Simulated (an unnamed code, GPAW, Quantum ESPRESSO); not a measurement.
# Bands by layer and vacuum level of monolayer ZrBr, part 4 of 6

How far below the vacuum do the levels of monolayer ZrBr lie, and where along the normal do they sit?

unnamed code, Quantum ESPRESSO 7.5 and GPAW 26.7.0; DFT, LDA, plane-wave PAW, default files, scalar-relativistic (the session's first sound run).

So far. Step 2 (The crystal that the slab is cut from): At the Fermi level the DOS is 3.56 states/eV a cell, and on the broadened curves Zr 4d holds 89 % of the total there. Step 4 (Layer-resolved bands, DOS and potential): The largest force component on a free atom is 0.098 eV/Å. The relaxation held a dispersion term that this run leaves out, so the two needn't agree; the term doesn't enter the levels.

## 6. Quantum ESPRESSO: planar potential

Level of this step: DFT, LDA, plane waves, ultrasoft GBRV pseudopotentials, scalar-relativistic (Quantum ESPRESSO).

pp.x writes the bare plus Hartree potential and average.x takes its planar mean, whose flat part in the vacuum is the vacuum level.

File pp.in:

```
&inputpp
  prefix = 'pes'
  outdir = './tmp'
  filplot = 'v.dat'
  plot_num = 11
/
```

File average.in:

```
1
v.dat
1.0
400
3
3.779
```

Run with:

```
OMP_NUM_THREADS=1 pp.x -in pp.in > pp.out
OMP_NUM_THREADS=1 average.x < average.in > average.out
```

Log:

```text
[banner, memory and clock lines left out]
Program POST-PROC v.7.5 starts

          URL

     ./tmp/pes.save/

     IMPORTANT: XC functional enforced from input :
     Exchange-correlation= PZ
                           (   1   1   0   0   0   0   0)
     Any further DFT definition will be discarded
     Please, verify this is what you really want

     G-vector sticks info

     negative rho (up, down):  1.209E-01 0.000E+00

     Calling punch_plot, plot_num =  11
     Writing data to file  v.dat
     Message from routine chdens:
     namelist plot not found or invalid, exiting
```

This step gave:

```yaml
work_function_upper_face: 4.290 eV
work_function_lower_face: 4.290 eV
```

From the Fermi level. The planar mean, electrostatic potential by z:

z (Å), planar mean, electrostatic potential (eV) and a bar from the least value:
```
      0.0        4.3 ############################
      0.5        4.3 ############################
      1.0        4.3 ############################
      1.5        4.3 ############################
      2.0        4.3 ############################
      2.5        4.3 ############################
      3.0        4.3 ############################
      3.5        4.3 ############################
      4.0        4.3 ############################
      4.5        4.3 ############################
      5.0        4.3 ############################
      5.5        4.2 ############################
      6.0        4.0 ############################
      6.5        2.7 ##########################
      7.0       -2.5 #####################
      7.5        6.3 ##############################
      8.0       -1.9 ######################
      8.5       -3.8 ####################
      9.0      -13.2 ##########
      9.5      -22.9 
     10.0      -10.1 #############
     10.5       -0.6 #######################
     11.0       -2.0 #####################
     11.5      -15.4 ########
     12.0      -22.1 #
     12.5       -8.6 ###############
     13.0       -4.2 ###################
     13.5        2.9 ###########################
     14.0        2.8 ##########################
     14.5       -0.4 #######################
     15.0        3.3 ###########################
     15.5        4.1 ############################
     16.0        4.2 ############################
     16.5        4.3 ############################
     17.0        4.3 ############################
     17.5        4.3 ############################
     18.0        4.3 ############################
     18.5        4.3 ############################
     19.0        4.3 ############################
     19.5        4.3 ############################
     20.0        4.3 ############################
     20.5        4.3 ############################
     21.0        4.3 ############################
```

## 7. Projected DOS and spectra

projwfc.x splits the states by atom and shell, which the spectra need, since each shell has its own cross section.

File projwfc.in:

```
&projwfc
  prefix = 'pes'
  outdir = './tmp'
  filpdos = 'pes'
  ngauss = 0
  degauss = 0.01102
  DeltaE = 0.05
  Emin = -27.94
  Emax = 14.06
/
```

Run with:

```
OMP_NUM_THREADS=1 mpirun -n 8 projwfc.x -in projwfc.in > projwfc.out
```

Log:

```text
[banner, memory and clock lines left out]
Program PROJWFC v.7.5 starts

          URL

     ./tmp/pes.save/

     IMPORTANT: XC functional enforced from input :
     Exchange-correlation= PZ
                           (   1   1   0   0   0   0   0)
     Any further DFT definition will be discarded
     Please, verify this is what you really want

     negative rho (up, down):  1.209E-01 0.000E+00

     Gaussian broadening (read from input): ngauss,degauss=   0    0.011020

     Calling projwave ....
     one sub-group per band group will be used

     linear algebra parallelized on   4 procs

  Problem Sizes
  natomwfc =           34
  nx       =           17
  nbnd     =           27
  nkstot   =           19
  npwx     =          817
  nkb      =           72

     Atomic states used for projection
     (read from pseudopotential files):

     state #   1: atom   1 (Br ), wfc  1 (l=0 m= 1)
     state #   2: atom   1 (Br ), wfc  2 (l=1 m= 1)
     state #   3: atom   1 (Br ), wfc  2 (l=1 m= 2)
     state #   4: atom   1 (Br ), wfc  2 (l=1 m= 3)
     state #   5: atom   2 (Zr ), wfc  1 (l=0 m= 1)
     state #   6: atom   2 (Zr ), wfc  2 (l=1 m= 1)
     state #   7: atom   2 (Zr ), wfc  2 (l=1 m= 2)
     state #   8: atom   2 (Zr ), wfc  2 (l=1 m= 3)
     state #   9: atom   2 (Zr ), wfc  3 (l=2 m= 1)
     state #  10: atom   2 (Zr ), wfc  3 (l=2 m= 2)
     state #  11: atom   2 (Zr ), wfc  3 (l=2 m= 3)
     state #  12: atom   2 (Zr ), wfc  3 (l=2 m= 4)
     state #  13: atom   2 (Zr ), wfc  3 (l=2 m= 5)
     state #  14: atom   2 (Zr ), wfc  4 (l=0 m= 1)
     state #  15: atom   2 (Zr ), wfc  5 (l=1 m= 1)
     state #  16: atom   2 (Zr ), wfc  5 (l=1 m= 2)
     state #  17: atom   2 (Zr ), wfc  5 (l=1 m= 3)
     state #  18: atom   3 (Zr ), wfc  1 (l=0 m= 1)
     state #  19: atom   3 (Zr ), wfc  2 (l=1 m= 1)
     state #  20: atom   3 (Zr ), wfc  2 (l=1 m= 2)
     state #  21: atom   3 (Zr ), wfc  2 (l=1 m= 3)
     state #  22: atom   3 (Zr ), wfc  3 (l=2 m= 1)
     state #  23: atom   3 (Zr ), wfc  3 (l=2 m= 2)
     state #  24: atom   3 (Zr ), wfc  3 (l=2 m= 3)
     state #  25: atom   3 (Zr ), wfc  3 (l=2 m= 4)
     state #  26: atom   3 (Zr ), wfc  3 (l=2 m= 5)
     state #  27: atom   3 (Zr ), wfc  4 (l=0 m= 1)
     state #  28: atom   3 (Zr ), wfc  5 (l=1 m= 1)
     state #  29: atom   3 (Zr ), wfc  5 (l=1 m= 2)
     state #  30: atom   3 (Zr ), wfc  5 (l=1 m= 3)
     state #  31: atom   4 (Br ), wfc  1 (l=0 m= 1)
     state #  32: atom   4 (Br ), wfc  2 (l=1 m= 1)
     state #  33: atom   4 (Br ), wfc  2 (l=1 m= 2)
     state #  34: atom   4 (Br ), wfc  2 (l=1 m= 3)

 k =   0.0000000000  0.0000000000  0.0000000000
==== e(   1) =   -46.96399 eV ====
     psi = 0.461*[#   5]+0.461*[#  18]+0.019*[#  14]+0.019*[#  27]+0.018*[#  15]
          +0.018*[#  28]+0.001*[#   2]+0.001*[#  32]
    |psi|^2 = 1.000
==== e(   2) =   -46.87337 eV ====
     psi = 0.451*[#   5]+0.451*[#  18]+0.035*[#  15]+0.035*[#  28]+0.006*[#   9]
          +0.006*[#  22]+0.005*[#  14]+0.005*[#  27]+0.003*[#   2]+0.003*[#  32]

    |psi|^2 = 1.000
==== e(   3) =   -25.34396 eV ====
     psi = 0.480*[#   6]+0.480*[#  19]+0.013*[#  15]+0.013*[#  28]+0.003*[#   2]
          +0.003*[#  32]+0.003*[#   1]+0.003*[#  31]
    |psi|^2 = 1.000
==== e(   4) =   -24.86001 eV ====
     psi = 0.245*[#   7]+0.245*[#   8]+0.245*[#  20]+0.245*[#  21]+0.005*[#  16]
          +0.005*[#  17]+0.005*[#  29]+0.005*[#  30]
    |psi|^2 = 1.000
==== e(   5) =   -24.86001 eV ====
     psi = 0.245*[#   7]+0.245*[#   8]+0.245*[#  20]+0.245*[#  21]+0.005*[#  16]
          +0.005*[#  17]+0.005*[#  29]+0.005*[#  30]
    |psi|^2 = 1.000
==== e(   6) =   -24.85339 eV ====
     psi = 0.484*[#   6]+0.484*[#  19]+0.010*[#  14]+0.010*[#  27]+0.003*[#   1]
          +0.003*[#  31]+0.002*[#   2]+0.002*[#  32]
    |psi|^2 = 1.000
==== e(   7) =   -24.75304 eV ====
     psi = 0.242*[#   7]+0.242*[#   8]+0.242*[#  20]+0.242*[#  21]+0.007*[#  16]
          +0.007*[#  17]+0.007*[#  29]+0.007*[#  30]
    |psi|^2 = 1.000
==== e(   8) =   -24.75304 eV ====
     psi = 0.242*[#   7]+0.242*[#   8]+0.242*[#  20]+0.242*[#  21]+0.007*[#  16]
          +0.007*[#  17]+0.007*[#  29]+0.007*[#  30]
    |psi|^2 = 1.000
==== e(   9) =   -14.95401 eV ====
     psi = 0.351*[#   1]+0.351*[#  31]+0.086*[#  14]+0.086*[#  27]+0.053*[#  15]
          +0.053*[#  28]+0.006*[#   6]+0.006*[#  19]+0.002*[#   9]+0.002*[#  22]
          +0.001*[#   5]+0.001*[#  18]
    |psi|^2 = 1.000
==== e(  10) =   -14.91953 eV ====
     psi = 0.331*[#   1]+0.331*[#  31]+0.127*[#  15]+0.127*[#  28]+0.029*[#  14]
          +0.029*[#  27]+0.007*[#   6]+0.007*[#  19]+0.004*[#   5]+0.004*[#  18]
          +0.002*[#   9]+0.002*[#  22]
    |psi|^2 = 1.000
==== e(  11) =    -4.12466 eV ====
     psi = 0.292*[#   2]+0.292*[#  32]+0.111*[#  14]+0.111*[#  27]+0.048*[#  15]
          +0.048*[#  28]+0.019*[#   5]+0.019*[#  18]+0.018*[#   9]+0.018*[#  22]
          +0.009*[#   1]+0.009*[#  31]
    |psi|^2 = 0.995
==== e(  12) =    -3.73687 eV ====
     psi = 0.366*[#   2]+0.366*[#  32]+0.071*[#   9]+0.071*[#  22]+0.040*[#  14]
          +0.040*[#  27]+0.009*[#   1]+0.009*[#  31]+0.006*[#   5]+0.006*[#  18]
          +0.003*[#   6]+0.003*[#  19]+0.003*[#  15]+0.003*[#  28]
    |psi|^2 = 0.996
==== e(  13) =    -1.05422 eV ====
     psi = 0.200*[#   3]+0.200*[#   4]+0.200*[#  33]+0.200*[#  34]+0.034*[#  12]
          +0.034*[#  13]+0.034*[#  25]+0.034*[#  26]+0.013*[#  10]+0.013*[#  11]
          +0.013*[#  23]+0.013*[#  24]+0.001*[#  16]+0.001*[#  17]+0.001*[#  29]
          +0.001*[#  30]
    |psi|^2 = 0.996
==== e(  14) =    -1.05422 eV ====
     psi = 0.200*[#   3]+0.200*[#   4]+0.200*[#  33]+0.200*[#  34]+0.034*[#  12]
          +0.034*[#  13]+0.034*[#  25]+0.034*[#  26]+0.013*[#  10]+0.013*[#  11]
          +0.013*[#  23]+0.013*[#  24]+0.001*[#  16]+0.001*[#  17]+0.001*[#  29]
          +0.001*[#  30]
    |psi|^2 = 0.996
==== e(  15) =    -0.96746 eV ====
     psi = 0.212*[#   3]+0.212*[#   4]+0.212*[#  33]+0.212*[#  34]+0.024*[#  12]
          +0.024*[#  13]+0.024*[#  25]+0.024*[#  26]+0.012*[#  10]+0.012*[#  11]
          +0.012*[#  23]+0.012*[#  24]
    |psi|^2 = 0.995
==== e(  16) =    -0.96746 eV ====
     psi = 0.212*[#   3]+0.212*[#   4]+0.212*[#  33]+0.212*[#  34]+0.024*[#  12]
          +0.024*[#  13]+0.024*[#  25]+0.024*[#  26]+0.012*[#  10]+0.012*[#  11]
          +0.012*[#  23]+0.012*[#  24]
    |psi|^2 = 0.995
[...]
+0.074*[#  28]+0.013*[#   5]+0.013*[#  18]+0.011*[#   6]+0.011*[#  19]
          +0.006*[#   1]+0.006*[#  31]+0.006*[#   9]+0.006*[#  22]
[...]
+0.014*[#  27]+0.007*[#  15]+0.007*[#  28]+0.003*[#   5]+0.003*[#  18]
          +0.002*[#   1]+0.002*[#  31]
[...]
+0.002*[#  30]
[...]
+0.035*[#  33]+0.035*[#  34]
[...]
+0.035*[#  33]+0.035*[#  34]
[...]
+0.005*[#  30]
[...]
+0.005*[#  30]
[...]
k =   0.0000000000  0.0962250449  0.0000000000
[...]
+0.001*[#   2]+0.001*[#  32]
[...]
+0.001*[#  16]+0.001*[#  17]+0.001*[#  29]+0.001*[#  30]
[...]
+0.003*[#  32]+0.003*[#   1]+0.003*[#  31]
[...]
+0.001*[#  17]+0.001*[#  29]+0.001*[#  30]
[...]
+0.005*[#  17]+0.005*[#  29]+0.005*[#  30]
[...]
+0.004*[#  29]+0.004*[#  30]+0.002*[#   1]+0.002*[#  31]
[...]
+0.004*[#  14]+0.004*[#  27]
[...]
+0.007*[#  17]+0.007*[#  29]+0.007*[#  30]
[...]
+0.001*[#  18]
[...]
+0.002*[#  22]
[...]
+0.006*[#  30]
[...]
+0.001*[#  23]+0.001*[#  24]
[...]
+0.001*[#   5]+0.001*[#  18]
[...]
+0.006*[#  31]+0.005*[#  14]+0.005*[#  27]
[...]
+0.002*[#  30]
[...]
+0.001*[#  30]
[...]
+0.003*[#  31]
[...]
+0.001*[#  33]+0.001*[#  34]
[...]
+0.001*[#  30]
[...]
+0.008*[#  24]+0.007*[#   2]+0.007*[#  32]
[...]
+0.002*[#   5]+0.002*[#  18]
[...]
+0.001*[#  34]
[...]
+0.005*[#  30]
[...]
k =   0.0000000000  0.1924500897  0.0000000000
[...]
+0.025*[#  30]+0.013*[#  15]+0.013*[#  28]
[...]
+0.003*[#   9]+0.003*[#  22]+0.002*[#   2]+0.002*[#  32]
[...]
+0.002*[#   2]+0.002*[#  32]+0.001*[#  14]+0.001*[#  27]
[...]
+0.002*[#   2]+0.002*[#  32]+0.002*[#   1]+0.002*[#  31]
[...]
+0.005*[#  17]+0.005*[#  29]+0.005*[#  30]
[...]
+0.001*[#  28]+0.001*[#   1]+0.001*[#  31]
[...]
+0.001*[#   7]+0.001*[#   8]+0.001*[#  20]+0.001*[#  21]
[...]
+0.002*[#  18]
[...]
+0.004*[#  16]+0.004*[#  17]+0.004*[#  29]+0.004*[#  30]
[...]
+0.002*[#   5]+0.002*[#  18]+0.002*[#  14]+0.002*[#  27]
[...]
+0.006*[#  25]+0.006*[#  26]+0.001*[#   5]+0.001*[#  18]
[...]
k =   0.0000000000  0.2886751346  0.0000000000
[...]
+0.001*[#   2]+0.001*[#   9]+0.001*[#  22]+0.001*[#  32]
[...]
+0.002*[#  20]+0.002*[#  21]+0.001*[#   1]+0.001*[#  31]
[...]
+0.002*[#   3]+0.002*[#   4]+0.002*[#  33]+0.002*[#  34]
[...]
+0.004*[#   1]+0.004*[#  31]+0.002*[#   5]+0.002*[#  18]
[...]
k =   0.0000000000  0.3849001794  0.0000000000
[...]
+0.001*[#  12]+0.001*[#  13]+0.001*[#  25]+0.001*[#  26]
[...]
k =   0.0000000000  0.4811252243  0.0000000000
[...]
k =   0.0000000000 -0.5773502692  0.0000000000
[...]
k =   0.0833333333  0.1443375673  0.0000000000
[...]
k =   0.0833333333  0.2405626122  0.0000000000
[...]
k =   0.0833333333  0.3367876570  0.0000000000
[...]
+0.001*[#   8]+0.001*[#  20]+0.001*[#  21]
[...]
+0.006*[#  30]+0.003*[#   5]+0.003*[#  18]
[...]
+0.003*[#   8]+0.003*[#  20]+0.003*[#  21]
[...]
+0.051*[#  29]+0.051*[#  30
[... cut ...]
 26]+0.002*[#   7]+0.002*[#   8]
[...]
+0.002*[#  18]+0.002*[#   2]+0.002*[#  32]
[...]
+0.002*[#   8]+0.002*[#  20]+0.002*[#  21]
[...]
+0.001*[#  15]+0.001*[#  28]
[...]
+0.003*[#   6]+0.003*[#  19]
[...]
+0.002*[#   6]+0.002*[#  18]+0.002*[#  19]
[...]
+0.001*[#  20]+0.001*[#  21]
[...]
+0.002*[#  15]+0.002*[#  28]+0.001*[#   2]+0.001*[#  32]
[...]
+0.005*[#  28]+0.001*[#   5]+0.001*[#  18]
[...]
k =   0.0833333333  0.5292377467  0.0000000000
[...]
+0.001*[#  10]+0.001*[#  11]+0.001*[#  23]+0.001*[#  24]
[...]
+0.003*[#   2]+0.003*[#  32]+0.001*[#   1]+0.001*[#  31]
[...]
+0.001*[#  27]
[...]
+0.002*[#  24]
[...]
+0.002*[#  33]+0.002*[#  34]+0.001*[#  14]+0.001*[#  27]
[...]
+0.002*[#  20]+0.002*[#  21]
[...]
+0.002*[#  20]+0.002*[#  21]
[...]
+0.001*[#  19]
[...]
+0.001*[#  18]
[...]
+0.001*[#   7]+0.001*[#   8]+0.001*[#  20]+0.001*[#  21]
[...]
+0.001*[#  28]
[...]
+0.003*[#  30]+0.003*[#  15]+0.003*[#  28]
[...]
+0.003*[#  27]
[...]
+0.002*[#  14]+0.002*[#  27]+0.002*[#  15]+0.002*[#  28]
[...]
+0.003*[#  20]+0.003*[#  21]
[...]
+0.002*[#   5]+0.002*[#  18]
    |psi|^2 = 0.992
==== e(  20) =     2.83681 eV ====
     psi = 0.258*[#   9]+0.258*[#  22]+0.049*[#  16]+0.049*[#  17]+0.049*[#  29]
[...]
|psi|^2 = 0.978
==== e(  21) =     3.30105 eV ====
     psi = 0.189*[#  10]+0.189*[#  11]+0.189*[#  23]+0.189*[#  24]+0.033*[#   3]
[...]
|psi|^2 = 0.985
==== e(  22) =     5.00821 eV ====
     psi = 0.071*[#  12]+0.071*[#  13]+0.071*[#  25]+0.071*[#  26]+0.069*[#   9]
[...]
+0.002*[#  27]
    |psi|^2 = 0.924
==== e(  23) =     5.47318 eV ====
     psi = 0.120*[#  12]+0.120*[#  13]+0.120*[#  25]+0.120*[#  26]+0.109*[#   9]
[...]
+0.007*[#   1]+0.007*[#  31]+0.002*[#  15]+0.002*[#  28]
    |psi|^2 = 0.919
==== e(  24) =     5.71099 eV ====
     psi = 0.115*[#  10]+0.115*[#  11]+0.115*[#  23]+0.115*[#  24]+0.080*[#  12]
[...]
+0.002*[#   1]+0.002*[#  31]
    |psi|^2 = 0.955
==== e(  25) =     5.77276 eV ====
     psi = 0.086*[#  10]+0.086*[#  11]+0.086*[#  23]+0.086*[#  24]+0.081*[#  12]
[...]
+0.027*[#   2]+0.027*[#  32]+0.017*[#   1]+0.017*[#  31]+0.009*[#  15]
          +0.009*[#  28]+0.005*[#  14]+0.005*[#  27]+0.002*[#   3]+0.002*[#   4]
          +0.002*[#  16]+0.002*[#  17]+0.002*[#  29]+0.002*[#  30]+0.002*[#  33]
          +0.002*[#  34]
    |psi|^2 = 0.950
==== e(  26) =     5.90443 eV ====
     psi = 0.083*[#  12]+0.083*[#  13]+0.083*[#  25]+0.083*[#  26]+0.082*[#  10]
          +0.082*[#  11]+0.082*[#  23]+0.082*[#  24]+0.057*[#   9]+0.057*[#  22]
          +0.020*[#   2]+0.020*[#  32]+0.014*[#   3]+0.014*[#   4]+0.014*[#  33]
          +0.014*[#  34]+0.009*[#   1]+0.009*[#  31]+0.006*[#  16]+0.006*[#  17]
          +0.006*[#  29]+0.006*[#  30]+0.003*[#  14]+0.003*[#  27]
    |psi|^2 = 0.922
==== e(  27) =     6.56926 eV ====
     psi = 0.099*[#  12]+0.099*[#  13]+0.099*[#  25]+0.099*[#  26]+0.056*[#  16]
          +0.056*[#  17]+0.056*[#  29]+0.056*[#  30]+0.051*[#   9]+0.051*[#  22]
          +0.018*[#  15]+0.018*[#  28]+0.018*[#   1]+0.018*[#  31]+0.016*[#  10]
```

Numbers from this step:

| Quantity | Value |
| --- | --- |
| share of occupied states in no projected shell | 0.0029 of the occupied states in the window |

[end of part 4 of 6]

[Logs are printed without paths, hosts, clocks, repeated set-up lines and the standing remarks that a program may print on its own settings, such as how far it seeks lower states.]

[Hosts, paths, dates, database ids (printed as entryN), source tags and the programs' standing remarks are cut or masked in the printed files.]

[Maps of the electrostatic potential energy from the unnamed code leave out the sawtooth potential of an applied field or a dipole correction, so their vacuum need not be flat; work functions include it.]
